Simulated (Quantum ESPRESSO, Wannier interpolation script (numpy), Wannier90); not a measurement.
# Berry curvature and Hall response of MnHg, part 2 of 3

Aim: the intrinsic anomalous Hall and Nernst conductivities of MnHg, and how far they are converged.

Quantum ESPRESSO and Wannier90; PBE, plane waves, spinors with spin–orbit coupling; Wannier interpolation.

So far. Step 2 (The state with spin–orbit coupling): The run ends ferromagnetic, in the typed pattern.

## Step 7: Check of the interpolation

Level of this step: PBE plane-wave DFT on spinors with spin-orbit coupling, PseudoDojo norm-conserving fully relativistic potentials; Wannier interpolation (Wannier90).

Before any sum the model is held against the path.

File w.win:

```
(the same file with)
geninterp = true
```

The run is started by

```bash
$ OMP_NUM_THREADS=1 postw90.x w > geninterp.out
```

Log:

```text
[excerpt: banners, tables of k-points and intermediate centres left out]
                                    SYSTEM
                                    ------
                              Lattice Vectors (Ang)
                    a_1     3.288000   0.000000   0.000000
                    a_2     0.000000   3.288000   0.000000
                    a_3     0.000000   0.000000   3.313000
                   Unit Cell Volume:      35.81666  (Ang^3)
                        Reciprocal-Space Vectors (Ang^-1)
                    b_1     1.910944   0.000000   0.000000
                    b_2     0.000000   1.910944   0.000000
                    b_3     0.000000   0.000000   1.896524
 *----------------------------------------------------------------------------*
 |   Site       Fractional Coordinate          Cartesian Coordinate (Ang)     |
 +----------------------------------------------------------------------------+
 | mn   1   0.50000   0.50000   0.50000   |    1.64400   1.64400   1.65650    |
 | hg   1   0.00000   0.00000   0.00000   |    0.00000   0.00000   0.00000    |
 *----------------------------------------------------------------------------*
 *-------------------------------- POSTW90 -----------------------------------*
 |  Number of Wannier Functions               :                36             |
 |  Number of electrons per state             :                 1             |
 |  Scissor shift applied to conduction bands :             0.000             |
 |  Number of valence bands                   :       not defined             |
 |  Fermi energy (eV)                         :             0.000             |
 |  Output verbosity (1=low, 5=high)          :                 1             |
 |  Timing Level (1=low, 5=high)              :                 1             |
[... cut ...]
 *----------------------------------------------------------------------------*
 *----------------------------------------------------------------------------*
 *------------------------Generic Band Interpolation--------------------------*
 |  Compute Properties at given k-points      :                 T             |
 |  Calculate band gradients                  :                 F             |
 |  Write data into a single file             :                 T             |
 *----------------------------------------------------------------------------*
 *---------------------------------- K-MESH ----------------------------------*
 +----------------------------------------------------------------------------+
 |                    Distance to Nearest-Neighbour Shells                    |
 |                    ------------------------------------                    |
 |          Shell             Distance (Ang^-1)          Multiplicity         |
 |          -----             -----------------          ------------         |
 +----------------------------------------------------------------------------+
 | The b-vectors are chosen automatically                                     |
 | The following shells are used:                       1,  2                 |
 +----------------------------------------------------------------------------+
 |                        Shell   # Nearest-Neighbours                        |
 |                        -----   --------------------                        |
 |                          1               2                                 |
 |                          2               4                                 |
 +----------------------------------------------------------------------------+
 | Completeness relation is fully satisfied [Eq. (B1), PRB 56, 12847 (1997)]  |
 +----------------------------------------------------------------------------+
 |                  b_k Vectors (Ang^-1) and Weights (Ang^2)                  |
 |                  ----------------------------------------                  |
 |            No.         b_k(x)      b_k(y)      b_k(z)        w_b           |
 |            ---        --------------------------------     --------        |
 +----------------------------------------------------------------------------+
 |                           b_k Directions (Ang^-1)                          |
 |                           -----------------------                          |
 |            No.           x           y           z                         |
 |            ---        --------------------------------                     |
 +----------------------------------------------------------------------------+
 Reading restart information from file w.chk :
 written on   at 21:39:41 ... done
 *---------------------------------------------------------------------------*
 |                      Generic Band Interpolation routines                  |
 *---------------------------------------------------------------------------*
 |                                All done.                                  |
 *---------------------------------------------------------------------------*
 *===========================================================================*
 *===========================================================================*
 All done: postw90 exiting
```

Wannier model against the run's bands. The electronic bands at the labelled points (eV, zero at the Fermi level; # counts the bands kept):

| point | #6 | #7 | #8 | #9 | #10 | #11 | #12 | #13 |
| --- | --- | --- | --- | --- | --- | --- | --- | --- |
| Γ | -2.29 | -2.24 | 0.31 | 0.33 | 1.46 | 1.49 | 1.53 | 4.52 |
| halfway | -2.70 | -2.40 | -0.65 | 0.12 | 0.47 | 0.78 | 0.87 | 1.38 |
| X | -3.05 | -3.01 | -2.53 | -1.78 | -0.09 | 0.33 | 0.39 | 1.27 |
| halfway | -2.64 | -2.59 | -2.40 | -1.71 | 0.06 | 0.35 | 0.84 | 1.29 |
| M | -2.25 | -2.09 | -2.09 | -1.36 | -1.36 | 0.53 | 0.57 | 1.31 |
| halfway | -2.77 | -2.30 | -0.53 | -0.24 | 0.46 | 0.78 | 1.37 | 1.49 |
| Γ | -2.29 | -2.24 | 0.31 | 0.33 | 1.46 | 1.49 | 1.53 | 4.52 |
| halfway | -2.70 | -2.40 | -0.72 | 0.10 | 0.34 | 0.81 | 0.85 | 1.39 |
| Z | -3.02 | -3.01 | -2.52 | -1.84 | -0.11 | 0.38 | 0.38 | 1.29 |
| halfway | -2.62 | -2.61 | -2.40 | -1.75 | 0.04 | 0.32 | 0.88 | 1.30 |
| R | -2.27 | -2.22 | -2.00 | -1.55 | -1.28 | 0.48 | 0.52 | 1.32 |

The same for DFT:

| point | #6 | #7 | #8 | #9 | #10 | #11 | #12 | #13 |
| --- | --- | --- | --- | --- | --- | --- | --- | --- |
| Γ | -2.29 | -2.24 | 0.31 | 0.33 | 1.46 | 1.49 | 1.53 | 3.85 |
| X | -3.05 | -3.01 | -2.53 | -1.78 | -0.09 | 0.33 | 0.39 | 1.27 |
| M | -2.25 | -2.09 | -2.09 | -1.36 | -1.36 | 0.53 | 0.57 | 1.31 |
| Γ | -2.29 | -2.24 | 0.31 | 0.33 | 1.46 | 1.49 | 1.53 | 3.85 |
| Z | -3.02 | -3.01 | -2.52 | -1.84 | -0.11 | 0.38 | 0.38 | 1.29 |
| R | -2.27 | -2.22 | -2.00 | -1.55 | -1.28 | 0.48 | 0.52 | 1.32 |

Read from the output:

```yaml
miss_along_the_path_near_the_fermi_energy_r_m_s: 0.0107 eV
miss_along_the_path_near_the_fermi_energy_largest: 0.0566 eV
```

## Step 8: Hall conductivity by postw90

postw90 sums the same curvature point by point at zero temperature, here on a coarse mesh as a check of size and sign.

File w.win:

```
(the same file with)
berry = true
berry_task = ahc
berry_kmesh = 16 16 16
berry_curv_adpt_kmesh = 5
berry_curv_adpt_kmesh_thresh = 50
fermi_energy_min = 15.7062
fermi_energy_max = 17.7062
fermi_energy_step = 0.1
```

The run is started by

```bash
$ OMP_NUM_THREADS=1 mpirun -n 4 postw90.x w > ahc.out
```

Log:

```text
[excerpt: banners, tables of k-points and intermediate centres left out]
                                    SYSTEM
                                    ------
                              Lattice Vectors (Ang)
                    a_1     3.288000   0.000000   0.000000
                    a_2     0.000000   3.288000   0.000000
                    a_3     0.000000   0.000000   3.313000
                   Unit Cell Volume:      35.81666  (Ang^3)
                        Reciprocal-Space Vectors (Ang^-1)
                    b_1     1.910944   0.000000   0.000000
                    b_2     0.000000   1.910944   0.000000
                    b_3     0.000000   0.000000   1.896524
 *----------------------------------------------------------------------------*
 |   Site       Fractional Coordinate          Cartesian Coordinate (Ang)     |
 +----------------------------------------------------------------------------+
 | mn   1   0.50000   0.50000   0.50000   |    1.64400   1.64400   1.65650    |
 | hg   1   0.00000   0.00000   0.00000   |    0.00000   0.00000   0.00000    |
 *----------------------------------------------------------------------------*
 *-------------------------------- POSTW90 -----------------------------------*
 |  Number of Wannier Functions               :                36             |
 |  Number of electrons per state             :                 1             |
 |  Scissor shift applied to conduction bands :             0.000             |
 |  Number of valence bands                   :       not defined             |
 |  Fermi energy     :      21 steps from   15.706 to   17.706 eV             |
 |  Output verbosity (1=low, 5=high)          :                 1             |
 |  Timing Level (1=low, 5=high)              :                 1             |
[... cut ...]
 ==========  -148.2172     0.0000    -0.0000
 Fermi energy (ev):   16.7062
  Points triggering refinement:   16( 0.39%)
 AHC (S/cm)       x          y          z
 ==========   -37.4719    -0.0000    -0.0000
 Fermi energy (ev):   16.8062
  Points triggering refinement:   10( 0.24%)
 AHC (S/cm)       x          y          z
 ==========   -54.8219    -0.0000    -0.0000
 Fermi energy (ev):   16.9062
  Points triggering refinement:   32( 0.78%)
 AHC (S/cm)       x          y          z
 ==========  -168.2841     0.0000    -0.0000
 Fermi energy (ev):   17.0062
  Points triggering refinement:   10( 0.24%)
 AHC (S/cm)       x          y          z
 ==========  -130.3581    -0.0000    -0.0000
 Fermi energy (ev):   17.1062
  Points triggering refinement:   12( 0.29%)
 AHC (S/cm)       x          y          z
 ==========  -212.6550    -0.0000    -0.0000
 Fermi energy (ev):   17.2062
  Points triggering refinement:    8( 0.20%)
 AHC (S/cm)       x          y          z
 ==========  -261.6690     0.0000    -0.0000
 Fermi energy (ev):   17.3062
  Points triggering refinement:   38( 0.93%)
 AHC (S/cm)       x          y          z
 ==========  -244.1897     0.0000     0.0000
 Fermi energy (ev):   17.4062
  Points triggering refinement:   50( 1.22%)
 AHC (S/cm)       x          y          z
 ==========   143.0120    -0.0000     0.0000
 Fermi energy (ev):   17.5062
  Points triggering refinement:   62( 1.51%)
 AHC (S/cm)       x          y          z
 ==========   321.2659    -0.0000    -0.0000
 Fermi energy (ev):   17.6062
  Points triggering refinement:   41( 1.00%)
 AHC (S/cm)       x          y          z
 ==========   277.3712    -2.7552    -5.3269
 Fermi energy (ev):   17.7062
  Points triggering refinement:   16( 0.39%)
 AHC (S/cm)       x          y          z
 ==========   131.1228    -0.0000    -0.0000
 *===========================================================================*
 *===========================================================================*
 All done: postw90 exiting
```

T = 0 K, mesh [16, 16, 16]. Table of anomalous Hall conductivity by shift of the Fermi energy, zero at the Fermi energy typed for the model:

| shift of the Fermi energy (eV) | yz (S/cm) | xy (S/cm) |
| --- | --- | --- |
| -1.000 | -374 | 0 |
| -0.900 | -396 | 0 |
| -0.800 | -224 | 0 |
| -0.700 | -164 | 0 |
| -0.600 | -385 | 0 |
| -0.500 | -397 | 0 |
| -0.400 | -276 | 0 |
| -0.300 | -67.7 | 0 |
| -0.200 | -73.2 | 0 |
| -0.100 | -148 | 0 |
| 0.000 | -37.5 | 0 |
| 0.100 | -54.8 | 0 |
| 0.200 | -168 | 0 |
| 0.300 | -130 | 0 |
| 0.400 | -213 | 0 |
| 0.500 | -262 | 0 |
| 0.600 | -244 | 0 |
| 0.700 | 143 | 0 |
| 0.800 | 321 | 0 |
| 0.900 | 277 | -5.3 |
| 1.000 | 131 | 0 |

The scan is centred on the Fermi energy typed for the model. At zero temperature and on this coarse mesh it is a rough check: at zero shift it gives (-38, 0, 0) S/cm, and the dense sum at 300 K, made further on, gives (-13, 0, 0) at a Fermi energy moved by -59 meV.

[end of part 2 of 3]

[Logs and program files are shortened in this print: banners, set-up blocks, solver, clock and traceback lines can be left out without a mark of their own.]

[Logs are printed without paths, hosts, clocks, repeated set-up lines and the standing remarks that a program may print on its own settings, such as how far it seeks lower states.]

[Hosts, paths, dates, database ids (printed as entryN), source tags and the programs' standing remarks are cut or masked in the printed files.]

[Where a cell is said to come from a database of computed structures, the database is the Materials Project.]

[Lattice constants of own cells that a recipe calls measured were typed without a cited source.]

[This study's Quantum ESPRESSO runs used version 7.5.]
